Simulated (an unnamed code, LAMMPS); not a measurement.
**Amorphous Hg32S25Se7 (64 atoms): a short ab initio trajectory**

Wanted: a short trajectory of amorphous Hg32S25Se7 (64 atoms) with its pair distributions.

Calculated with the unnamed code; Kohn-Sham DFT, PBE, PAW (set soft_2, large core), plane waves.

## Step 1: The structure

The cell holds 64 atoms: 32 Hg, 25 S and 7 Se. Cell: a = 12.097 Å, b = 12.097 Å, c = 12.097 Å, α = 90.0°, β = 90.0°, γ = 90.0°. 64 atoms (32 Hg, 25 S, 7 Se) placed at random at 7.29 g/cm³, melted at 2500 K for 10 ps at fixed volume with the Stillinger-Weber II-VI potential (Zhou et al., Phys. Rev. B 88, 085309 (2013)). Quenched from 2500 K to 300 K at 5 K/ps and fixed volume, held 5 ps.

Limits known from the start: The quench rate of 5 K/ps is orders of magnitude faster than experiment, which tends to freeze in extra defects. The network of bonds at the start is that of the classical potential that made the cell, and needn't be the one that DFT or experiment would give. Sampling is at Γ alone, for a cell whose shortest periodic width is 12 Å. The levels lack spin–orbit coupling, which is large for the heavy elements here.

## Step 2: The classical run that made the cell

A classical potential makes the cell.

This step: classical MD, Stillinger-Weber II-VI potential (Zhou et al., Phys. Rev. B 88, 085309 (2013)) (LAMMPS 22 Jul 2025 - Update 4).

in.lmp reads:

```
# melt-quench of Hg32S25Se7
units metal
atom_style atomic
boundary p p p
region box block 0 12.0967 0 12.0967 0 12.0967
create_box 3 box
mass 1 200.5920   # Hg
mass 2 32.0600   # S
mass 3 78.9710   # Se
create_atoms 1 random 32 422711 NULL overlap 2.18 maxtry 2000
create_atoms 2 random 25 422718 NULL overlap 2.18 maxtry 2000
create_atoms 3 random 7 422725 NULL overlap 2.18 maxtry 2000
pair_style sw
pair_coeff * * CdTeZnSeHgS0.sw Hg S Se
neigh_modify delay 0 every 1 check yes
thermo_style custom step time temp pe press density
thermo_modify norm yes
timestep 0.001
thermo 100
min_style cg
minimize 1e-4 1e-4 200 2000
reset_timestep 0
velocity all create 2500 422712 mom yes dist gaussian
fix lim all nve/limit 0.05
fix lan all langevin 2500 2500 0.1 422713 zero yes
thermo 500
run 1000 post no
unfix lim
unfix lan
thermo 1666
fix md all nvt temp 2500 2500 0.1
run 10000 post no
unfix md
thermo 44000
fix md all nvt temp 2500 300 0.1
run 440000 post no
unfix md
thermo 2500
fix md all nvt temp 300 300 0.1
run 5000 post no
unfix md
write_dump all custom glass.dump id type xs ys zs modify sort id
```

Command:

```bash
> lmp -in in.lmp -log none -nocite
```

Numbers of over 12 decimals in the logs are rounded to 6 here.

The log of the run:

```text
LAMMPS (22 Jul 2025 - Update 4)
Created orthogonal box = (0 0 0) to (12.0967 12.0967 12.0967)
Created 32 atoms
Created 25 atoms
Created 7 atoms
   Step          Time           Temp          PotEng         Press         Density
         0   0              0              0.36812892     321147.24      7.2920638
        74   0.074          0             -1.6019781      3829.5525      7.2920638
74 steps with 64 atoms
Minimization stats:
  Stopping criterion = energy tolerance
  Energy initial, next-to-last, final =
     0.368128922064975  -1.60181885490189  -1.60197805316088
  Force two-norm initial, final = 89.976631 0.39076672
  Iterations, force evaluations = 74 112
   Step          Time           Temp          PotEng         Press         Density
         0   0              2500          -1.6019781      16114.224      7.2920638
       500   0.5            2836.5357     -1.244336       48960.503      7.2920638
[... 5 lines left out ...]
      3332   3.332          2465.4194     -1.2859245      26197.752      7.2920638
      4998   4.998          2730.0637     -1.3336696      14738.61       7.2920638
      6664   6.664          2983.5212     -1.3495997      213.70094      7.2920638
      8330   8.33           2198.8382     -1.2947088      33925.974      7.2920638
      9996   9.996          2317.7443     -1.2784401      24447.426      7.2920638
[... 1 line left out ...]
10000 steps with 64 atoms
   Step          Time           Temp          PotEng         Press         Density
[... 12 lines left out ...]
440000 steps with 64 atoms
   Step          Time           Temp          PotEng         Press         Density
    451000   451            291.09648     -1.7140071     -7805.7578      7.2920638
    452500   452.5          290.88084     -1.7164262     -4083.8353      7.2920638
    455000   455            275.27393     -1.7060855     -5562.0221      7.2920638
    456000   456            336.75973     -1.7092902      926.93788      7.2920638
5000 steps with 64 atoms
```

## Step 3: Dynamics started at 300 K

A Langevin thermostat couples each atom to a heat bath, at the price of damped dynamics. The time step is 2.0 fs.

input.yaml reads:

```yaml
crystal:
  lattice:
    - [12.0967, 0.0, 0.0]
    - [0.0, 12.0967, 0.0]
    - [0.0, 0.0, 12.0967]
  atoms:
    - { symbol: Hg, position: [0.79257, 0.98205, 0.49535] }
    - { symbol: Hg, position: [0.7767, 0.14351, 0.24672] }
    - { symbol: Hg, position: [0.57102, 0.42399, 0.38244] }
    - { symbol: Hg, position: [0.15611, 0.4446, 0.50855] }
    - { symbol: Hg, position: [0.15594, 0.29503, 0.84272] }
    - { symbol: Hg, position: [0.35485, 0.28542, 0.61634] }
    - { symbol: Hg, position: [0.72152, 0.16062, 0.94646] }
    - { symbol: Hg, position: [0.87401, 0.91701, 0.7381] }
    - { symbol: Hg, position: [0.4063, 0.13247, 0.04912] }
    - { symbol: Hg, position: [0.34781, 0.60618, 0.20536] }
    - { symbol: Hg, position: [0.9033, 0.393, 0.04769] }
    - { symbol: Hg, position: [0.70023, 0.6429, 0.93785] }
    - { symbol: Hg, position: [0.5412, 0.37235, 0.07493] }
    - { symbol: Hg, position: [0.53918, 0.85158, 0.80915] }
    - { symbol: Hg, position: [0.32429, 0.93037, 0.32469] }
    - { symbol: Hg, position: [0.27576, 0.87362, 0.95393] }
    - { symbol: Hg, position: [0.20379, 0.27098, 0.24147] }
    - { symbol: Hg, position: [0.0384, 0.64024, 0.04647] }
    - { symbol: Hg, position: [0.40632, 0.67017, 0.55511] }
    - { symbol: Hg, position: [0.03482, 0.59927, 0.74439] }
    - { symbol: Hg, position: [0.4738, 0.00626, 0.6257] }
    - { symbol: Hg, position: [0.07089, 0.13945, 0.58046] }
    - { symbol: Hg, position: [0.59577, 0.88743, 0.15287] }
    - { symbol: Hg, position: [0.20024, 0.88286, 0.63368] }
    - { symbol: Hg, position: [0.06441, 0.08226, 0.02128] }
    - { symbol: Hg, position: [0.33116, 0.56031, 0.88849] }
    - { symbol: Hg, position: [0.04772, 0.70086, 0.39597] }
    - { symbol: Hg, position: [0.55093, 0.41628, 0.72425] }
    - { symbol: Hg, position: [0.98593, 0.91461, 0.21125] }
    - { symbol: Hg, position: [0.8921, 0.39518, 0.39693] }
    - { symbol: Hg, position: [0.7362, 0.65969, 0.56752] }
    - { symbol: Hg, position: [0.84482, 0.3988, 0.71676] }
    - { symbol: S, position: [0.14241, 0.89513, 0.43206] }
    - { symbol: S, position: [0.47145, 0.85805, 0.46338] }
    - { symbol: S, position: [0.2555, 0.08718, 0.9154] }
    - { symbol: S, position: [0.9458, 0.05133, 0.37403] }
    - { symbol: S, position: [0.63627, 0.11198, 0.56954] }
    - { symbol: S, position: [0.56815, 0.54314, 0.55719] }
    - { symbol: S, position: [0.06834, 0.27594, 0.40964] }
    - { symbol: S, position: [0.72777, 0.28426, 0.10365] }
    - { symbol: S, position: [0.89292, 0.55492, 0.89559] }
    - { symbol: S, position: [0.71537, 0.76843, 0.755] }
    - { symbol: S, position: [0.98286, 0.23059, 0.73984] }
    - { symbol: S, position: [0.06919, 0.84826, 0.98196] }
    - { symbol: S, position: [0.09301, 0.30801, 0.05923] }
    - { symbol: S, position: [0.93301, 0.70041, 0.2184] }
    - { symbol: S, position: [0.27696, 0.09825, 0.67315] }
    - { symbol: S, position: [0.60535, 0.04231, 0.30292] }
    - { symbol: S, position: [0.22166, 0.527, 0.06507] }
    - { symbol: S, position: [0.69931, 0.80628, 0.39993] }
    - { symbol: S, position: [0.69417, 0.25461, 0.75668] }
    - { symbol: S, position: [0.36632, 0.12257, 0.26214] }
    - { symbol: S, position: [0.89757, 0.07105, 0.88873] }
    - { symbol: S, position: [0.48097, 0.24637, 0.44662] }
    - { symbol: S, position: [0.54069, 0.50676, 0.91419] }
    - { symbol: S, position: [0.69682, 0.70654, 0.17732] }
    - { symbol: S, position: [0.53694, 0.52609, 0.20579] }
    - { symbol: Se, position: [0.20835, 0.46293, 0.72822] }
    - { symbol: Se, position: [0.93759, 0.55713, 0.54015] }
    - { symbol: Se, position: [0.25362, 0.61332, 0.39583] }
    - { symbol: Se, position: [0.56532, 0.99826, 0.97882] }
    - { symbol: Se, position: [0.05168, 0.80995, 0.77378] }
    - { symbol: Se, position: [0.33707, 0.73973, 0.77494] }
    - { symbol: Se, position: [0.38445, 0.82419, 0.14588] }
kpoints:
  mp_grid: { grid: [1, 1, 1] }
hamiltonian:
  xc: pbe
  pseudopotentials: { kind: paw, core: large }
scf:
  occupations: { method: fermi_dirac, width: 0.025 }
output:
  forces: true
md:
  timestep: 2.0
  n_steps: 83
  ensemble: nvt_langevin
  temperature: 300
  initial_velocities: maxwell_boltzmann
  seed: 3492
```

Command:

```bash
> dft run input.yaml --threads 4 --pin off --max-ram 8192MiB --backend cpu --events-out ev --progress --plain --runs-dir out
```

The log of the run:

```text
Warning: md: disabling space-group detection — thermal motion breaks the input geometry's symmetry, so no spatial operation reduces the k-mesh or symmetrises the density; time reversal is kept, so that k and −k are solved as one point where they differ and the mesh holds both, and exact exchange and, on two spinor components, a DFT+U term hold to it where the run has them: [...]
Engine: dft, x86_64-unknown-linux-gnu
Pseudopotentials: kind: paw
Pseudopotential: Hg, paw, valence charge 12, recommended cutoff 420 eV (normal), Hg.paw#standard-large-core
Pseudopotential: S, paw, valence charge 6, recommended cutoff 420 eV (normal), S.paw
Pseudopotential: Se, paw, valence charge 6, recommended cutoff 420 eV (normal), Se.paw#standard-large-core
Functional definition: PBE
  parameter kappa = 0.804
  parameter beta = 0.066725
  exchange = pbe_x(kappa = kappa, mu = beta*pi^2/3)
  correlation = pbe_c(beta = beta)
Crystal: 64 atoms, lattice volume = 1770.112 Å³
Basis set: ecut = 420 eV, 34505 PW (Γ), exchange–correlation on 162×162×162 points (8 copies of the dense FFT grid, shifted against one another)
Bands: 352, of which v1, the nominal top of the filled ones, is band 288 counted from 1 (287 counted from 0)
Symmetry: 1 space group operations
k-points: 1
Non-local potential: Hg, projectors of the file, l = 0: 2, l = 1: 2, l = 2: 2, l = 3: 1
Non-local potential: S, projectors of the file, l = 0: 2, l = 1: 2, l = 2: 2
Non-local potential: Se, projectors of the file, l = 0: 2, l = 1: 2, l = 2: 2
PAW form: soft (Blöchl's): semilocal exchange-correlation on the pseudo side does not see the compensation charge
PAW one-centre angular grid: Hg, 590 points (default); XC on 64 Gauss nodes
PAW one-centre angular grid: S, 110 points (default); XC on 64 Gauss nodes
PAW one-centre angular grid: Se, 110 points (default); XC on 64 Gauss nodes
Initial density: superposition of atomic densities (chi_scale 0.1, normalization cell, long waves kept (reshape's long-wave potential 0.26 eV rms))
Initial wavefunctions: pseudopotential atomic-orbital guess
Functional: x = pbe(κ = 0.804, μ = 0.219515), c = pbe(β = 0.066725)
SCF iter   1: F=—  HF=-392873.584171 eV  |F-HF|=—  |Δ(HF+E_count)|=         —  Δρ=2.19e-2  dr2=1.42e1  ethr=3.10e-3  ⟨swp⟩=9.0  Hψ=1719  notcnv=0  defer=19
preconditioner: auto → LDOS  [insulator: Δε(μ)=0.101 eV  Ē_g=8.850 eV  σ=0.025 eV  W_gap=0.77  n_scr=340 (ndim 8)  ℏωp=21.2 eV  f_vac=0.062  D(μ)=17.81/eV (n_scr^D=80)  ε∞_Penn≈6.7  β→1.0]
SCF iter   2: F=—  HF=-392872.234567 eV  |F-HF|=—  |Δ(HF+E_count)|=    1.35e0  Δρ=1.28e-2  dr2=8.13e0  ethr=2.46e-3  ⟨swp⟩=3.0  Hψ=685  notcnv=0  defer=53
SCF iter   3: F=—  HF=-392870.830209 eV  |F-HF|=—  |Δ(HF+E_count)|=    1.40e0  Δρ=4.04e-3  dr2=8.42e-1  ethr=1.41e-3  ⟨swp⟩=2.0  Hψ=595  notcnv=0  defer=53
SCF iter   4: F=—  HF=-392870.702413 eV  |F-HF|=—  |Δ(HF+E_count)|=   1.28e-1  Δρ=1.42e-3  dr2=7.74e-2  ethr=1.46e-4  ⟨swp⟩=3.0  Hψ=687  notcnv=0  defer=49
SCF iter   5: F=—  HF=-392870.694194 eV  |F-HF|=—  |Δ(HF+E_count)|=   8.22e-3  Δρ=7.24e-4  dr2=2.31e-2  ethr=1.34e-5  ⟨swp⟩=2.0  Hψ=507  notcnv=0  defer=49
SCF iter   6: F=—  HF=-392870.692925 eV  |F-HF|=—  |Δ(HF+E_count)|=   1.27e-3  Δρ=4.42e-4  dr2=9.16e-3  ethr=4.01e-6  ⟨swp⟩=2.0  Hψ=413  notcnv=0  defer=49
SCF iter   7: F=—  HF=-392870.691901 eV  |F-HF|=—  |Δ(HF+E_count)|=   1.02e-3  Δρ=2.04e-4  dr2=1.88e-3  ethr=1.59e-6  ⟨swp⟩=2.0  Hψ=507  notcnv=0  defer=49
SCF iter   8: F=—  HF=-392870.691647 eV  |F-HF|=—  |Δ(HF+E_count)|=   2.54e-4  Δρ=8.33e-5  dr2=2.76e-4  ethr=3.26e-7  ⟨swp⟩=2.0  Hψ=564  notcnv=0  defer=49
SCF iter   9: F=—  HF=-392870.691671 eV  |F-HF|=—  |Δ(HF+E_count)|=   2.45e-5  Δρ=3.52e-5  dr2=5.29e-5  ethr=4.78e-8  ⟨swp⟩=2.0  Hψ=578  notcnv=0  defer=49
SCF iter  10: F=—  HF=-392870.694170 eV  |F-HF|=—  |Δ(HF+E_count)|=   2.50e-3  Δρ=1.46e-5  dr2=9.09e-6  ethr=9.18e-9  ⟨swp⟩=3.0  Hψ=842  notcnv=0  defer=49
SCF iter  11: F=—  HF=-392870.694169 eV  |F-HF|=—  |Δ(HF+E_count)|=   1.14e-6  Δρ=6.46e-6  dr2=1.54e-6  ethr=1.58e-9  ⟨swp⟩=2.0  Hψ=399  notcnv=0  defer=49
SCF iter  12: F=—  HF=-392870.694169 eV  |F-HF|=—  |Δ(HF+E_count)|=   7.53e-8  Δρ=3.35e-6  dr2=4.43e-7  ethr=2.68e-10  ⟨swp⟩=2.0  Hψ=576  notcnv=0  defer=49
SCF iter  13: F=—  HF=-392870.694169 eV  |F-HF|=—  |Δ(HF+E_count)|=   5.49e-8  Δρ=1.56e-6  dr2=1.09e-7  ethr=7.69e-11  ⟨swp⟩=2.0  Hψ=549  notcnv=0  defer=49
SCF iter  14: F=-392870.694169 eV  HF=-392870.694169 eV  |F-HF|=2.80e-8  |Δ(HF+E_count)|=   1.01e-8  Δρ=8.85e-7  dr2=3.38e-8  ethr=1.11e-11  ⟨swp⟩=4.0  Hψ=1189  notcnv=0
SCF 1 converged in 14 iterations: F = -392870.694169 eV  dr2 = 3.38e-8
  greatest PAW one-centre occupation: 0.942 electrons in one spin orbital (limit 2), on the Hg atom at site 16 (counted from 0), in its partial waves of l = 2
md step     0: t =     0.00 fs  T =   295.3 K  F+E_penalty+E_count = -392870.69416924 eV  E_kin = 2.443014 eV  (14 SCF iters)
[... from here on, the SCF cycles and remarks between the steps are left out ...]
md step     1: t =     2.00 fs  T =   289.1 K  F+E_penalty+E_count = -392870.68335988 eV  E_kin = 2.391931 eV  (9 SCF iters)
md step     2: t =     4.00 fs  T =   287.3 K  F+E_penalty+E_count = -392870.68957619 eV  E_kin = 2.376517 eV  (9 SCF iters)
md step     3: t =     6.00 fs  T =   290.2 K  F+E_penalty+E_count = -392870.71671326 eV  E_kin = 2.400974 eV  (9 SCF iters)
md step     4: t =     8.00 fs  T =   304.0 K  F+E_penalty+E_count = -392870.76459667 eV  E_kin = 2.514968 eV  (9 SCF iters)
md step     5: t =    10.00 fs  T =   320.4 K  F+E_penalty+E_count = -392870.82926901 eV  E_kin = 2.650869 eV  (6 SCF iters)
md step     6: t =    12.00 fs  T =   317.7 K  F+E_penalty+E_count = -392870.90709589 eV  E_kin = 2.627836 eV  (5 SCF iters)
md step     7: t =    14.00 fs  T =   336.8 K  F+E_penalty+E_count = -392870.99610459 eV  E_kin = 2.785896 eV  (6 SCF iters)
md step     8: t =    16.00 fs  T =   343.6 K  F+E_penalty+E_count = -392871.09373250 eV  E_kin = 2.842562 eV  (6 SCF iters)
md step     9: t =    18.00 fs  T =   346.4 K  F+E_penalty+E_count = -392871.19637858 eV  E_kin = 2.865650 eV  (7 SCF iters)
md step    10: t =    20.00 fs  T =   361.4 K  F+E_penalty+E_count = -392871.30488064 eV  E_kin = 2.989882 eV  (9 SCF iters)
md step    11: t =    22.00 fs  T =   364.0 K  F+E_penalty+E_count = -392871.41451171 eV  E_kin = 3.011175 eV  (6 SCF iters)
md step    12: t =    24.00 fs  T =   369.2 K  F+E_penalty+E_count = -392871.52271433 eV  E_kin = 3.053850 eV  (6 SCF iters)
md step    13: t =    26.00 fs  T =   398.4 K  F+E_penalty+E_count = -392871.63199707 eV  E_kin = 3.295630 eV  (6 SCF iters)
md step    14: t =    28.00 fs  T =   421.0 K  F+E_penalty+E_count = -392871.74128737 eV  E_kin = 3.483102 eV  (6 SCF iters)
md step    15: t =    30.00 fs  T =   450.1 K  F+E_penalty+E_count = -392871.84976700 eV  E_kin = 3.723895 eV  (6 SCF iters)
md step    16: t =    32.00 fs  T =   441.8 K  F+E_penalty+E_count = -392871.95210711 eV  E_kin = 3.654891 eV  (7 SCF iters)
md step    17: t =    34.00 fs  T =   440.3 K  F+E_penalty+E_count = -392872.04569257 eV  E_kin = 3.642538 eV  (6 SCF iters)
md step    18: t =    36.00 fs  T =   460.5 K  F+E_penalty+E_count = -392872.13452710 eV  E_kin = 3.809301 eV  (6 SCF iters)
md step    19: t =    38.00 fs  T =   469.2 K  F+E_penalty+E_count = -392872.21881162 eV  E_kin = 3.881786 eV  (6 SCF iters)
md step    20: t =    40.00 fs  T =   467.6 K  F+E_penalty+E_count = -392872.29304183 eV  E_kin = 3.868613 eV  (10 SCF iters)
md step    21: t =    42.00 fs  T =   456.4 K  F+E_penalty+E_count = -392872.36055638 eV  E_kin = 3.775338 eV  (5 SCF iters)
md step    22: t =    44.00 fs  T =   458.5 K  F+E_penalty+E_count = -392872.42604513 eV  E_kin = 3.793240 eV  (6 SCF iters)
md step    23: t =    46.00 fs  T =   468.4 K  F+E_penalty+E_count = -392872.48739908 eV  E_kin = 3.875275 eV  (6 SCF iters)
[...]
md step    76: t =   152.00 fs  T =   444.4 K  F+E_penalty+E_count = -392874.88333662 eV  E_kin = 3.676333 eV  (7 SCF iters)
md step    77: t =   154.00 fs  T =   461.4 K  F+E_penalty+E_count = -392874.95898427 eV  E_kin = 3.817336 eV  (6 SCF iters)
md step    78: t =   156.00 fs  T =   451.4 K  F+E_penalty+E_count = -392875.02908439 eV  E_kin = 3.734341 eV  (7 SCF iters)
md step    79: t =   158.00 fs  T =   434.4 K  F+E_penalty+E_count = -392875.09809514 eV  E_kin = 3.593613 eV  (7 SCF iters)
md step    80: t =   160.00 fs  T =   436.7 K  F+E_penalty+E_count = -392875.16674309 eV  E_kin = 3.612755 eV  (9 SCF iters)
md step    81: t =   162.00 fs  T =   460.5 K  F+E_penalty+E_count = -392875.23122442 eV  E_kin = 3.809501 eV  (6 SCF iters)
md step    82: t =   164.00 fs  T =   448.8 K  F+E_penalty+E_count = -392875.28981044 eV  E_kin = 3.712663 eV  (7 SCF iters)
md step    83: t =   166.00 fs  T =   444.6 K  F+E_penalty+E_count = -392875.34075004 eV  E_kin = 3.678308 eV  (9 SCF iters)
SCF converged after 9 iterations
Free energy (F): -392875.340750 eV
Harris-Foulkes:  -392875.340750 eV  (|F-HF|=2.82e-8)
Internal energy: -392875.315352 eV  (E = F + TS)
E sigma→0 (E₀):  -392875.328051 eV
Entropy (-TS):   -0.025398 eV (-0.397 meV/atom)
Fermi energy:    6.296770 eV
--- Per-component energies (eV) ---
  E_band       = 64.337974
  E_kinetic    = 14588.091822
  E_local      = -33572.929952  (includes V_loc(G=0)·N_el)
  E_nonlocal   = 8433.143582
  E_hartree    = 11693.365533
  E_xc         = -13140.131205
  E_vxc        = -7320.270174  (∫ρ·V_xc dr)
  E_paw        = -345437.832767  (= ΣΔE_a)
  E_vpaw       = -5450.419980  (= ΣTr[D̂ρ^β])
  E_aug_tail   = -0.009457  (compensation charges beyond the density's cutoff)
  E_ewald      = -35439.012907
  E_smearing   = -0.025398  (= −TS)
  E_closure    = -0.000000  (closes the sum)
  Σ components = -392875.340750   (vs F -392875.340750, Δ=0.00e0)
--- Forces (eV/Å), atoms counted from 1 ---
  atom   1  Hg     0.29934899    -0.50038215     0.18568571
  atom   2  Hg    -0.15473494     0.38947956    -0.36674229
  atom   3  Hg    -0.02044504     0.29014896     0.11318903
  atom   4  Hg    -0.12034770     0.33065132     0.13020876
  atom   5  Hg    -0.23963679    -0.59508265    -0.05397238
  atom   6  Hg    -0.08124772     0.25552640     0.25406294
  atom   7  Hg    -0.16572722    -0.05217446     0.55664160
  atom   8  Hg     0.32874892     0.12393528    -0.03653362
  atom   9  Hg    -0.42663463    -0.23570101    -0.40635212
  atom  10  Hg    -0.42204226    -0.19701046    -0.02050459
  atom  11  Hg    -0.40561129     0.33656986    -0.19179780
  atom  12  Hg    -0.16605912    -0.08052638     0.28082950
  atom  13  Hg    -0.13382519    -0.31934956     0.19044140
  atom  14  Hg    -0.12578974    -0.77184883    -0.66282346
[...]
atom  63  Se     0.14683435    -0.04955194     0.37438802
  atom  64  Se     0.18418643     0.56310109     0.33984283
  max |Σ_I F_I| component: 2.39e-5 eV/Å
--- MD trajectory: 83 steps, t = 0.0 → 166.0 fs ---
  final state: T = 444.6 K   F+E_penalty+E_count = -392875.34075004 eV   E_kin = 3.678308 eV
```

The job ended after 14 min (4 threads of Intel Xeon Platinum 8488C (Sapphire Rapids), shared host; peak memory 2.2 GiB; 50 min of CPU time).

The column dr2 measures how far the density is from self-consistency, as an energy; F and HF (Harris–Foulkes) agree once it is small.

The program notes that potentials were chosen by core size and it switched symmetry off.

The trajectory, sampled:

```csv
time (fs),T (K),potential (meV/atom)
0.0,295,0.0
12.0,318,-3.3
22.0,364,-11.3
34.0,440,-21.1
44.0,459,-27.1
56.0,498,-33.1
66.0,538,-39.9
78.0,575,-48.7
88.0,583,-55.3
100.0,530,-53.6
110.0,514,-58.6
122.0,512,-61.0
132.0,487,-59.9
144.0,442,-61.2
154.0,461,-66.6
166.0,445,-72.6
```

Mean square displacement from the first frame to the last: Hg 0.075 Å², S 0.31 Å², Se 0.17 Å².

(Continued in part 2 of 2.)

[Logs are printed without paths, hosts, clocks, repeated set-up lines and the standing remarks that a program may print on its own settings, such as how far it seeks lower states.]

[Hosts, paths, dates, database ids (printed as entryN), source tags and the programs' standing remarks are cut or masked in the printed files.]
